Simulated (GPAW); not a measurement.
# The Mo L₃ excitation threshold of MoSe2 (R3m) under uniform strain

For each volume the threshold was computed as E(hole) − E(ground) plus the lowest empty eigenvalue of the hole cell (GPAW, LDA, 9-atom cell, total energies on 4×4×3 k points, the eigenvalue on 5×5×4, hole spin-paired). The values are raw (the 2p hole is the L₂/L₃ mean, without spin–orbit splitting); only their change is used. The threshold is the spectrum's zero, where absorption may be weak, not the visible edge.

| volume | ln(V/V₀) | threshold (eV) |
| --- | --- | --- |
| V × 0.94 | -0.06188 | 2545.804 |
| V × 0.97 | -0.03046 | 2545.856 |
| V × 1 | +0.00000 | ? |
| V × 1.03 | +0.02956 | 2545.941 |
| V × 1.06 | +0.05827 | 2545.976 |

Question: Fit a straight line in ln(V/V₀), give its slope, and predict the threshold at V × 1.

The means of the given rows are x̄ = -0.00113 and Ē = 2545.894 eV. Σ(x − x̄)(E − Ē) = 0.0129 and Σ(x − x̄)² = 0.009021, so the slope is +1.43 eV, and the line passes the given rows within 0.004 eV. At x = +0.00000 it gives 2545.894 + (+1.43) × (+0.00113) = 2545.896 eV. The run gives 2545.901 eV, a miss of -0.005 eV over a total move of +0.172 eV. The slope is the clamped-ion volume deformation potential of the lowest empty level of the hole cell on this mesh (the hole may pull it below the band edge) against the Mo 2p level, with the hole's relaxation included: the threshold rises by 0.014 eV for 1 % of expansion. The charged cell's image error also scales with the cell's size and isn't taken out.

Measured cost of this study's runs, whether or not they are used above (GPAW, LDA, MoSe2, cutoff 430 eV), all on 4 MPI ranks of Arm Neoverse V1, shared host:

| run | atoms | k-mesh | spectrum's k-mesh | empty bands | core hole | wall time |
| --- | --- | --- | --- | --- | --- | --- |
| SCF | 3 | 9×9×9 | – | – | – | 1.8 min |
| core-level spectrum | 9 | 4×4×3 | 5×5×4 | 126 | FCH | 3.6 min |
| core-level spectrum | 9 | 4×4×3 | 5×5×4 | 120 | FCH | 3.2 min |
| core-level spectrum | 9 | 4×4×3 | 5×5×4 | 123 | FCH | 3.2 min |
| core-level spectrum | 9 | 4×4×3 | 5×5×4 | 129 | FCH | 3.8 min |
| core-level spectrum | 9 | 4×4×3 | 5×5×4 | 133 | FCH | 4 min |

[Hosts, paths, dates, database ids (printed as entryN), source tags and the programs' standing remarks are cut or masked in the printed files.]

[Lists of maxima count a maximum above −3 eV only where it reaches 4 % of the highest in the window and stands out from its surroundings by 2 % of it (1.5 % where it reaches 55 %); shoulders and weaker maxima are passed over, and of the rest the first, up to two pre-edge ones and the few strongest are named.]
